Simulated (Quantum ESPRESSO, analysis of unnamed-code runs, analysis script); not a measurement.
# Calculated records

## ZnO (P6_3mc):Na_Zn, transition levels from a 72-atom cell (Quantum ESPRESSO)

The cell holds 72 atoms: 35 Zn, 36 O and 1 Na. Its edges and angles: a = 9.709 Å, b = 9.709 Å, c = 10.443 Å, α = 90.0°, β = 90.0°, γ = 120.0°. It derives from ZnO (space group P6_3mc). Nearest the centre at fractional (0.444, 0.556, 0.500): Na38 at 0.01 Å, O11 at 2.17 Å, O43 at 2.17 Å, O35 at 2.18 Å, O40 at 2.20 Å, Zn9 at 3.23 Å, Zn13 at 3.23 Å, Zn41 at 3.23 Å.

```
method                                                                                                      : Quantum ESPRESSO plane-wave DFT, PBEsol, GBRV 1.5 PBEsol potentials; relaxation of all atoms of a defect supercell (and 2 further levels or steps)
program                                                                                                     : Quantum ESPRESSO 7.5 and analysis script
settings of one run                                                                                         : k points one point (1/4, 1/4, 1/4), cutoff 544.228 eV, 467 bands, valence O: 6.0, Na: 9.0, Zn: 20.0 e, potential kinds O: us, Na: us, Zn: us, pp set GBRV 1.5 PBEsol, ecut scale 0.9, cell from relaxed with Quantum ESPRESSO at this level in an earlier run
cost                                                                                                        : 2 runs, 47 min in all on 4 MPI ranks of Arm Neoverse V1, shared host (the runs of this entry)
notes                                                                                                       : The program’s warnings: SCF correction compared to forces is large and the system is metallic, specify occupations. Keep in mind: one k-point off the zone centre stands for the whole zone; the host was not tested for a distortion of lower energy; PBEsol makes the gap too small and tends to spread out bound carriers.
gap of the host                                                                                             : 0.72 eV
formation energy at charge minus 1, Fermi level at the valence top, the exchanged atoms from their elements : 1.68 eV
```

With Quantum ESPRESSO, Na_Zn has (0/−1) at 0.06 eV from the valence top, in doubt (see the remarks), in a gap of 0.72 eV (charges −1 to 0 were run). The largest correction, 0.343 eV at charge −1, is 0.193 eV from the point charge and 0.149 eV from the shift.

[Logs are printed without paths, hosts, clocks, repeated set-up lines and the standing remarks that a program may print on its own settings, such as how far it seeks lower states.]

[Hosts, paths, dates, database ids (printed as entryN), source tags and the programs' standing remarks are cut or masked in the printed files.]
